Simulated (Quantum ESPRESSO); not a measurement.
# H4IN (P4/nmm): modes at Γ and the response to a field, part 2 of 3

Aim: the zone-centre modes of H4IN (P4/nmm).

Quantum ESPRESSO 7.5; DFT LDA, scalar-relativistic, plane waves, PseudoDojo norm-conserving pseudopotentials.

So far. Step 2 (A first look): A gap of 3.4 eV opens on this mesh, so the crystal is taken as an insulator; the start stands at -0.39 GPa. Step 4 (Ground state): The cell stands at -0.0017 GPa, close enough for phonons. The relaxed cell has a = 5.905, c = 4.246 Å (conventional setting).

## 5. Linear response at Γ

At q = 0 one unit cell holds all displacements; symmetry groups them into irreducible representations that are solved one by one. The response to a field gives ε∞ and the Born charges, which polar modes need.

ph.in reads:

```
phonons
 &inputph
    prefix='x',
    outdir='./tmp',
    fildyn='g.dyn',
    tr2_ph=1.0d-18,
    epsil=.true.,
 /
0.000000000000 0.000000000000 0.000000000000
```

Command:

```
$ OMP_NUM_THREADS=1 mpirun -n 8 ph.x -nk 8 -in ph.in > ph.out
```

The log of the run:

```text
[banners, grids, parts of the stress and lines that vanish by symmetry left out]
[banner, memory and clock lines left out]
Program PHONON v.7.5

[...]
Exchange-correlation= PW
                           (   1   4   0   0   0   0   0)
[...]
kinetic-energy cut-off    =      84.0000  Ry
     charge density cut-off    =     336.0000  Ry
     convergence threshold     =      1.0E-18
[...]
Exchange-correlation= PW
                           (   1   4   0   0   0   0   0)
[...]
q = (   0.0000000   0.0000000   0.0000000 )
     17 Sym.Ops. (with q -> -q+G )
     G cutoff = 1059.9091  ( 103963 G-vectors)     FFT grid: ( 72, 72, 48)
     number of k points=    18
[...]
Mode symmetry, D_4h(4/mmm) point group:
[...]
Dielectric constant
[...]
End of electric fields calculation
          Dielectric constant in cartesian axis
          (       3.710885072       0.000000000       0.000000000 )
          (       0.000000000       3.710885072       0.000000000 )
          (       0.000000000       0.000000000       3.679168342 )
          Effective charges (d Force / dE) in cartesian axis without acoustic sum rule applied (asr)
           atom    1  H     Mean Z*:        0.61493
      Ex  (        1.03784        0.00000       -0.54099 )
      Ey  (       -0.00000        0.24191        0.00000 )
      Ez  (       -0.45716        0.00000        0.56503 )
           atom    2  H     Mean Z*:        0.61493
      Ex  (        1.03784        0.00000        0.54099 )
      Ey  (        0.00000        0.24191        0.00000 )
      Ez  (        0.45716        0.00000        0.56503 )
           atom    3  H     Mean Z*:        0.61493
      Ex  (        1.03784        0.00000        0.54099 )
      Ey  (        0.00000        0.24191        0.00000 )
      Ez  (        0.45716        0.00000        0.56503 )
           atom    4  H     Mean Z*:        0.61493
      Ex  (        1.03784        0.00000       -0.54099 )
      Ey  (       -0.00000        0.24191       -0.00000 )
      Ez  (       -0.45716       -0.00000        0.56503 )
           atom    5  H     Mean Z*:        0.61493
      Ex  (        0.24191       -0.00000        0.00000 )
      Ey  (        0.00000        1.03784        0.54099 )
      Ez  (       -0.00000        0.45716        0.56503 )
           atom    6  H     Mean Z*:        0.61493
      Ex  (        0.24191       -0.00000        0.00000 )
      Ey  (        0.00000        1.03784       -0.54099 )
      Ez  (        0.00000       -0.45716        0.56503 )
           atom    7  H     Mean Z*:        0.61493
      Ex  (        0.24191       -0.00000        0.00000 )
      Ey  (        0.00000        1.03784       -0.54099 )
      Ez  (        0.00000       -0.45716        0.56503 )
           atom    8  H     Mean Z*:        0.61493
      Ex  (        0.24191       -0.00000       -0.00000 )
      Ey  (        0.00000        1.03784        0.54099 )
      Ez  (        0.00000        0.45716        0.56503 )
           atom    9  I     Mean Z*:       -1.21940
      Ex  (       -1.23233        0.00000        0.00000 )
      Ey  (        0.00000       -1.23233        0.00000 )
      Ez  (        0.00000        0.00000       -1.19355 )
           atom   10  I     Mean Z*:       -1.21940
      Ex  (       -1.23233        0.00000        0.00000 )
      Ey  (        0.00000       -1.23233        0.00000 )
      Ez  (        0.00000        0.00000       -1.19355 )
           atom   11  N     Mean Z*:       -1.27280
      Ex  (       -1.33288        0.00000        0.00000 )
      Ey  (        0.00000       -1.33288        0.00000 )
      Ez  (        0.00000        0.00000       -1.15264 )
           atom   12  N     Mean Z*:       -1.27280
      Ex  (       -1.33288        0.00000        0.00000 )
      Ey  (        0.00000       -1.33288        0.00000 )
      Ez  (        0.00000        0.00000       -1.15264 )
          Effective charges Sum: Mean:       -0.06500
[...]
Effective charges (d Force / dE) in cartesian axis with asr applied:
           atom    1  H     Mean Z*:        0.62034
[...]
atom    2  H     Mean Z*:        0.62034
[...]
atom    3  H     Mean Z*:        0.62034
[...]
atom    4  H     Mean Z*:        0.62034
[...]
atom    5  H     Mean Z*:        0.62034
[...]
atom    6  H     Mean Z*:        0.62034
[...]
atom    9  I     Mean Z*:       -1.21399
[...]
atom   10  I     Mean Z*:       -1.21399
[...]
atom   11  N     Mean Z*:       -1.26739
[...]
atom   12  N     Mean Z*:       -1.26739
[...]
Representation #   1 mode #   1
[...]
End of self-consistent calculation
     Convergence has been achieved
     Representation #   2 mode #   2
[...]
End of self-consistent calculation
     Convergence has been achieved
     Representation #   3 mode #   3
[...]
End of self-consistent calculation
     Convergence has been achieved
     Representation #   4 mode #   4
[...]
End of self-consistent calculation
     Convergence has been achieved
[...]
Convergence has been achieved
[...]
Convergence has been achieved
[...]
Convergence has been achieved
[...]
Convergence has been achieved
     Representation #   9 modes #   9  10
[...]
Convergence has been achieved
     Representation #  10 modes #  11  12
[...]
Convergence has been achieved
     Representation #  11 modes #  13  14
[...]
Convergence has been achieved
     Representation #  12 modes #  15  16
[...]
Convergence has been achieved
[...]
Convergence has been achieved
[...]
Convergence has been achieved
[...]
Convergence has been achieved
     Representation #  20 mode #  25
[...]
Convergence has been achieved
     Representation #  21 mode #  26
[...]
Convergence has been achieved
[...]
Convergence has been achieved
[...]
Convergence has been achieved
[...]
Convergence has been achieved
     Representation #  25 modes #  33  34
[...]
End of self-consistent calculation
     Convergence has been achieved
     Representation #  26 modes #  35  36
[...]
End of self-consistent calculation
     Convergence has been achieved
[...]
Dielectric constant in cartesian axis
          (       3.710885072       0.000000000       0.000000000 )
          (       0.000000000       3.710885072       0.000000000 )
          (       0.000000000       0.000000000       3.679168342 )
          Effective charges (d Force / dE) in cartesian axis without acoustic sum rule applied (asr)
[...]
Ex  (        1.03784        0.00000       -0.54099 )
      Ey  (       -0.00000        0.24191        0.00000 )
      Ez  (       -0.45716        0.00000        0.56503 )
[...]
Ex  (        1.03784        0.00000        0.54099 )
      Ey  (        0.00000        0.24191        0.00000 )
      Ez  (        0.45716        0.00000        0.56503 )
[...]
Ex  (        1.03784        0.00000        0.54099 )
      Ey  (        0.00000        0.24191        0.00000 )
      Ez  (        0.45716        0.00000        0.56503 )
[...]
Ex  (        1.03784        0.00000       -0.54099 )
      Ey  (       -0.00000        0.24191       -0.00000 )
      Ez  (       -0.45716       -0.00000        0.56503 )
[...]
Ex  (        0.24191       -0.00000        0.00000 )
      Ey  (        0.00000        1.03784        0.54099 )
      Ez  (       -0.00000        0.45716        0.56503 )
[...]
Ex  (        0.24191       -0.00000        0.00000 )
      Ey  (        0.00000        1.03784       -0.54099 )
      Ez  (        0.00000       -0.45716        0.56503 )
[...]
Ex  (        0.24191       -0.00000        0.00000 )
      Ey  (        0.00000        1.03784       -0.54099 )
      Ez  (        0.00000       -0.45716        0.56503 )
[...]
Ex  (        0.24191       -0.00000       -0.00000 )
      Ey  (        0.00000        1.03784        0.54099 )
      Ez  (        0.00000        0.45716        0.56503 )
           atom    9  I     Mean Z*:       -1.21940
      Ex  (       -1.23233        0.00000        0.00000 )
      Ey  (        0.00000       -1.23233        0.00000 )
      Ez  (        0.00000        0.00000       -1.19355 )
           atom   10  I     Mean Z*:       -1.21940
      Ex  (       -1.23233        0.00000        0.00000 )
      Ey  (        0.00000       -1.23233        0.00000 )
      Ez  (        0.00000        0.00000       -1.19355 )
           atom   11  N     Mean Z*:       -1.27280
      Ex  (       -1.33288        0.00000        0.00000 )
      Ey  (        0.00000       -1.33288        0.00000 )
      Ez  (        0.00000        0.00000       -1.15264 )
           atom   12  N     Mean Z*:       -1.27280
      Ex  (       -1.33288        0.00000        0.00000 )
      Ey  (        0.00000       -1.33288        0.00000 )
      Ez  (        0.00000        0.00000       -1.15264 )
          Effective charges Sum: Mean:       -0.06500
[...]
Effective charges (d Force / dE) in cartesian axis with asr applied:
           atom    1  H     Mean Z*:        0.62034
[...]
atom    2  H     Mean Z*:        0.62034
[...]
atom    3  H     Mean Z*:        0.62034
[...]
atom    4  H     Mean Z*:        0.62034
[...]
atom    5  H     Mean Z*:        0.62034
[...]
atom    6  H     Mean Z*:        0.62034
[...]
atom    7  H     Mean Z*:        0.62034
[...]
atom    8  H     Mean Z*:        0.62034
[...]
atom    9  I     Mean Z*:       -1.21399
[...]
atom   10  I     Mean Z*:       -1.21399
[...]
atom   11  N     Mean Z*:       -1.26739
[...]
atom   12  N     Mean Z*:       -1.26739
[...]
q = (    0.000000000   0.000000000   0.000000000 )
[...]
freq (    1) =       0.034636 [THz] =       1.155335 [cm-1]
     freq (    2) =       0.041764 [THz] =       1.393110 [cm-1]
     freq (    3) =       0.041764 [THz] =       1.393110 [cm-1]
     freq (    4) =       1.724520 [THz] =      57.523793 [cm-1]
     freq (    5) =       1.724520 [THz] =      57.523793 [cm-1]
     freq (    6) =       1.831283 [THz] =      61.085036 [cm-1]
     freq (    7) =       4.526180 [THz] =     150.977121 [cm-1]
     freq (    8) =       4.983027 [THz] =     166.215891 [cm-1]
     freq (    9) =       4.983027 [THz] =     166.215891 [cm-1]
     freq (   10) =       5.093278 [THz] =     169.893482 [cm-1]
     freq (   11) =       5.449672 [THz] =     181.781477 [cm-1]
     freq (   12) =       5.449672 [THz] =     181.781477 [cm-1]
     freq (   13) =      10.959367 [THz] =     365.565131 [cm-1]
     freq (   14) =      10.963732 [THz] =     365.710746 [cm-1]
[...]
freq (   29) =      89.528087 [THz] =    2986.335518 [cm-1]
     freq (   30) =      89.786939 [THz] =    2994.969905 [cm-1]
     freq (   31) =      90.117273 [THz] =    3005.988676 [cm-1]
     freq (   32) =      90.117273 [THz] =    3005.988676 [cm-1]
     freq (   33) =      90.122941 [THz] =    3006.177715 [cm-1]
     freq (   34) =      90.122941 [THz] =    3006.177715 [cm-1]
     freq (   35) =      90.156106 [THz] =    3007.284004 [cm-1]
     freq (   36) =      91.773647 [THz] =    3061.239345 [cm-1]
[...]
Mode symmetry, D_4h(4/mmm) point group:
     freq (   1-   1) =          1.2  [cm-1]   --> A_2u X_4' M_4'  I
     freq (   2-   3) =          1.4  [cm-1]   --> E_u  X_5' M_5'  I
     freq (   4-   5) =         57.5  [cm-1]   --> E_g  X_5  M_5   R
     freq (   6-   6) =         61.1  [cm-1]   --> A_1g X_1  M_1   R
     freq (   7-   7) =        151.0  [cm-1]   --> B_1g X_2  M_2   R
     freq (   8-   9) =        166.2  [cm-1]   --> E_u  X_5' M_5'  I
     freq (  10-  10) =        169.9  [cm-1]   --> A_2u X_4' M_4'  I
     freq (  11-  12) =        181.8  [cm-1]   --> E_g  X_5  M_5   R
     freq (  13-  13) =        365.6  [cm-1]   --> A_2g X_4  M_4
     freq (  14-  15) =        365.7  [cm-1]   --> E_g  X_5  M_5   R
     freq (  16-  17) =        372.0  [cm-1]   --> E_u  X_5' M_5'  I
     freq (  18-  18) =        384.2  [cm-1]   --> B_1u X_2' M_2'
     freq (  19-  19) =       1348.8  [cm-1]   --> B_1g X_2  M_2   R
     freq (  20-  21) =       1357.8  [cm-1]   --> E_u  X_5' M_5'  I
     freq (  22-  23) =       1360.3  [cm-1]   --> E_g  X_5  M_5   R
     freq (  24-  24) =       1378.2  [cm-1]   --> A_2u X_4' M_4'  I
     freq (  25-  25) =       1577.1  [cm-1]   --> A_1u X_1' M_1'
     freq (  26-  26) =       1594.9  [cm-1]   --> B_2u X_3' M_3'
     freq (  27-  27) =       1608.1  [cm-1]   --> A_1g X_1  M_1   R
     freq (  28-  28) =       1611.3  [cm-1]   --> B_2g X_3  M_3   R
     freq (  29-  29) =       2986.3  [cm-1]   --> B_2u X_3' M_3'
     freq (  30-  30) =       2995.0  [cm-1]   --> A_1g X_1  M_1   R
     freq (  31-  32) =       3006.0  [cm-1]   --> E_g  X_5  M_5   R
     freq (  33-  34) =       3006.2  [cm-1]   --> E_u  X_5' M_5'  I
     freq (  35-  35) =       3007.3  [cm-1]   --> B_1g X_2  M_2   R
     freq (  36-  36) =       3061.2  [cm-1]   --> A_2u X_4' M_4'  I
```

The job ended after 16 min (8 MPI ranks of Arm Neoverse V2, shared host; 2.1 h of CPU time).

Read from the output:

```yaml
miss_of_the_charge_sum_rule: 0.1721 e
largest_acoustic_frequency_at_the_zone_centre_before_the_sum_rule: 1.39 cm⁻¹
highest_optical_zone_centre_mode_no_lo_to_term: 3061 cm⁻¹
lowest_optical_zone_centre_mode: 57.52 cm⁻¹
mean_high_frequency_dielectric_constant: 3.700
largest_born_charge_in_size_third_of_the_trace: 1.273 e
```

Born charge (rows field, columns displacement), before the sum rule (e), principal values of the symmetric part by kind of site:

| atom | atoms with these values | low | middle | high | mean |
| --- | --- | --- | --- | --- | --- |
| H1 | 8 | 0.24 | 0.25 | 1.35 | 0.61 |
| I9 | 2 | -1.23 | -1.23 | -1.19 | -1.22 |
| N11 | 2 | -1.33 | -1.33 | -1.15 | -1.27 |

In full for H1:

```
 1.04  0.00 -0.54
 0.00  0.24  0.00
-0.46  0.00  0.56
```

High-frequency dielectric tensor:

```
3.71 0.00 0.00
0.00 3.71 0.00
0.00 0.00 3.68
```

The acoustic modes at Γ come out as far as 1.4 cm⁻¹ from zero, where they should vanish, a small numerical error; the Born charges miss their sum rule by 0.17 e, too much: mesh or cutoff is short for the field response.

## 6. Modes with the sum rule

A rigid shift of the crystal must cost nothing, but grids and finite bases break this; the acoustic sum rule is imposed before the matrix is diagonalised again. With Born charges the intensities follow, and the static dielectric tensor.

dynmat.in reads:

```
 &input
    fildyn='g.dyn',
    asr='crystal',
    fileig='dynmat.eig',
    lperm=.true.,
 /
```

Command:

```
$ dynmat.x -in dynmat.in > dynmat.out
```

The log of the run:

```text
[banners, grids, parts of the stress and lines that vanish by symmetry left out]
[banner, memory and clock lines left out]
Program DYNMAT v.7.5

     Reading Dynamical Matrix from file g.dyn
     ...Force constants read
     ...epsilon and Z* read
     Acoustic Sum Rule: || Z*(ASR) - Z*(orig)|| =    4.991697E-02
     Acoustic Sum Rule: ||dyn(ASR) - dyn(orig)||=    1.045413E-05
     A direction for q was not specified:TO-LO splitting will be absent

     Polarizability (A^3 units)
     multiply by 0.526287 for Clausius-Mossotti correction
        31.942940    0.000000    0.000000
         0.000000   31.942940    0.000000
         0.000000    0.000000   31.569215

     IR activities are in (D/A)^2/amu units

# mode   [cm-1]    [THz]      IR
    1      0.00    0.0000    0.0000
    2      0.00    0.0000    0.0000
    3      0.00    0.0000    0.0000
    4     57.52    1.7245    0.0000
    5     57.52    1.7245    0.0000
    6     61.09    1.8313    0.0000
    7    150.98    4.5262    0.0000
    8    166.17    4.9818    4.8317
    9    166.17    4.9818    4.8317
   10    169.87    5.0925    4.2038
   11    181.78    5.4497    0.0000
   12    181.78    5.4497    0.0000
   13    365.57   10.9594    0.0000
   14    365.71   10.9637    0.0000
[...]
30   2994.97   89.7869    0.0000
   31   3005.99   90.1173    0.0000
   32   3005.99   90.1173    0.0000
   33   3006.18   90.1230  126.8663
   34   3006.18   90.1230  126.8663
   35   3007.28   90.1561    0.0000
   36   3061.24   91.7737   93.6826

Electronic dielectric permittivity tensor (relative, adimensional)
         3.710885    0.000000    0.000000
         0.000000    3.710885    0.000000
         0.000000    0.000000    3.679168

 ... with zone-center polar mode contributions
         6.479218    0.000000   -0.000000
         0.000000    6.479218   -0.000000
        -0.000000   -0.000000    5.971831

[end of the log left out, with the tail of the file of modes that dynmat.x writes under the same name]
```

It took 0.49 s on 1 thread.

Read from the output:

```
mean static dielectric constant : 6.310
```

Unit eigenvectors of the mass-weighted matrix after the sum rule; no LO-TO term. The modes at Γ (shares of kinetic energy by element, %):

| mode | frequency (cm⁻¹) | H % | I % | N % |
| --- | --- | --- | --- | --- |
| 1 | 0.0 | 3 | 88 | 10 |
| 2 | 0.0 | 3 | 88 | 10 |
| 3 | 0.0 | 3 | 88 | 10 |
| 4 | 57.5 | 2 | 92 | 7 |
| 5 | 57.5 | 2 | 92 | 7 |
| 6 | 61.1 | 0 | 100 | 0 |
| 7 | 151.0 | 22 | 0 | 78 |
| 8 | 166.2 | 20 | 12 | 68 |
| 9 | 166.2 | 20 | 12 | 68 |
| 10 | 169.9 | 19 | 12 | 68 |
| 11 | 181.8 | 20 | 8 | 71 |
| 12 | 181.8 | 20 | 8 | 71 |
| 13 | 365.6 | 100 | 0 | 0 |
| 14 | 365.7 | 100 | 0 | 0 |
| 15 | 365.7 | 100 | 0 | 0 |
| 16 | 372.0 | 100 | 0 | 0 |
| 17 | 372.0 | 100 | 0 | 0 |
| 18 | 384.2 | 100 | 0 | 0 |
| 19 | 1348.8 | 87 | 0 | 13 |
| 20 | 1357.8 | 86 | 0 | 14 |
| 21 | 1357.8 | 86 | 0 | 14 |
| 22 | 1360.3 | 87 | 0 | 13 |
| 23 | 1360.3 | 87 | 0 | 13 |
| 24 | 1378.2 | 86 | 0 | 14 |
| 25 | 1577.1 | 100 | 0 | 0 |
| 26 | 1594.9 | 100 | 0 | 0 |
| 27 | 1608.1 | 100 | 0 | 0 |
| 28 | 1611.4 | 100 | 0 | 0 |
| 29 | 2986.3 | 100 | 0 | 0 |
| 30 | 2995.0 | 100 | 0 | 0 |

Displacements in mode 4 (57.5 cm⁻¹), the largest set to 1:
```
H1   0.91 -0.47  0.16
H2   0.91 -0.47 -0.16
H3  -0.91  0.47  0.16
H4  -0.91  0.47 -0.16
H5   0.61 -0.70  0.12
H6   0.61 -0.70 -0.12
H7  -0.61  0.70  0.12
H8  -0.61  0.70 -0.12
I9   1.00  0.76  0.00
I10 -1.00 -0.76  0.00
N11  0.81 -0.62  0.00
N12 -0.81  0.62  0.00
```

Displacements in mode 12 (181.8 cm⁻¹), the largest set to 1:
```
H1  -0.41  0.89 -0.01
H2  -0.41  0.89  0.01
H3   0.41 -0.89 -0.01
H4   0.41 -0.89  0.01
H5  -0.37  1.00 -0.01
H6  -0.37  1.00  0.01
H7   0.37 -1.00 -0.01
H8   0.37 -1.00  0.01
I9   0.04  0.11  0.00
I10 -0.04 -0.11  0.00
N11 -0.39  0.96  0.00
N12  0.39 -0.96  0.00
```

Degenerate modes summed, no LO-TO term. Infrared lines, with heights relative to the strongest:

| position (cm⁻¹) | lines merged | IR intensity, relative |
| --- | --- | --- |
| 58 | 2 | 0.0 |
| 61 | 1 | 0.0 |
| 151 | 1 | 0.0 |
| 166 | 2 | 3.8 |
| 170 | 1 | 1.7 |
| 182 | 2 | 0.0 |
| 366 | 3 | 0.0 |
| 372 | 2 | 0.0 |
| 384 | 1 | 0.0 |
| 1349 | 1 | 0.0 |
| 1358 | 2 | 4.5 |
| 1360 | 2 | 0.0 |
| 1378 | 1 | 2.6 |
| 1577 | 1 | 0.0 |
| 1595 | 1 | 0.0 |
| 1608 | 1 | 0.0 |
| 1611 | 1 | 0.0 |
| 2986 | 1 | 0.0 |
| 2995 | 1 | 0.0 |
| 3006 | 4 | 100 |
| 3007 | 1 | 0.0 |
| 3061 | 1 | 37 |

Static dielectric tensor (ions relaxed, fixed cell):

```
6.48 0.00 0.00
0.00 6.48 0.00
0.00 0.00 5.97
```

The rule moves no optical mode by more than 0.1 cm⁻¹.

## 7. The LO-TO splitting (1 0 0)

A longitudinal polar mode sets up a macroscopic field that stiffens it; the term hangs on the direction from which q goes to zero.

dynmat.in reads:

```
 &input
    fildyn='g.dyn',
    asr='crystal',
    fileig='dynmat.eig',
    q(1)=1.0,
    q(2)=0.0,
    q(3)=0.0,
 /
```

Command:

```
$ dynmat.x -in dynmat.in > dynmat.out
```

The log of the run:

```text
[banners, grids, parts of the stress and lines that vanish by symmetry left out]
[banner, memory and clock lines left out]
Program DYNMAT v.7.5

     Reading Dynamical Matrix from file g.dyn
     ...Force constants read
     ...epsilon and Z* read
     Acoustic Sum Rule: || Z*(ASR) - Z*(orig)|| =    4.991697E-02
     Acoustic Sum Rule: ||dyn(ASR) - dyn(orig)||=    1.045413E-05

     Polarizability (A^3 units)
     multiply by 0.526287 for Clausius-Mossotti correction
        31.942940    0.000000    0.000000
         0.000000   31.942940    0.000000
         0.000000    0.000000   31.569215

     IR activities are in (D/A)^2/amu units

# mode   [cm-1]    [THz]      IR
    1     -0.00   -0.0000    0.0000
    2     -0.00   -0.0000    0.0000
    3      0.00    0.0000    0.0000
    4     57.52    1.7245    0.0000
    5     57.52    1.7245    0.0000
    6     61.09    1.8313    0.0000
    7    150.98    4.5262    0.0000
    8    166.17    4.9818    4.8317
    9    169.87    5.0925    4.2038
   10    181.78    5.4497    0.0000
   11    181.78    5.4497    0.0000
   12    212.56    6.3723    4.2377
   13    365.57   10.9594    0.0000
   14    365.71   10.9637    0.0000
[...]
30   2994.97   89.7869    0.0000
   31   3005.99   90.1173    0.0000
   32   3005.99   90.1173    0.0000
   33   3006.18   90.1230  126.8663
   34   3007.28   90.1561    0.0000
   35   3061.24   91.7737   93.6826
   36   3087.39   92.5575  128.0669

[end of the log left out, with the tail of the file of modes that dynmat.x writes under the same name]
```

Wall time 0.49 s (1 thread).

Numbers from this step:

```yaml
highest_mode_moved_by_the_lo_to_term: 3087 cm⁻¹
```

[end of part 2 of 3]

[Host names and launcher messages were left out of these logs when they were recorded.]

[Logs are printed without paths, hosts, clocks, repeated set-up lines and the standing remarks that a program may print on its own settings, such as how far it seeks lower states.]

[Hosts, paths, dates, database ids (printed as entryN), source tags and the programs' standing remarks are cut or masked in the printed files.]
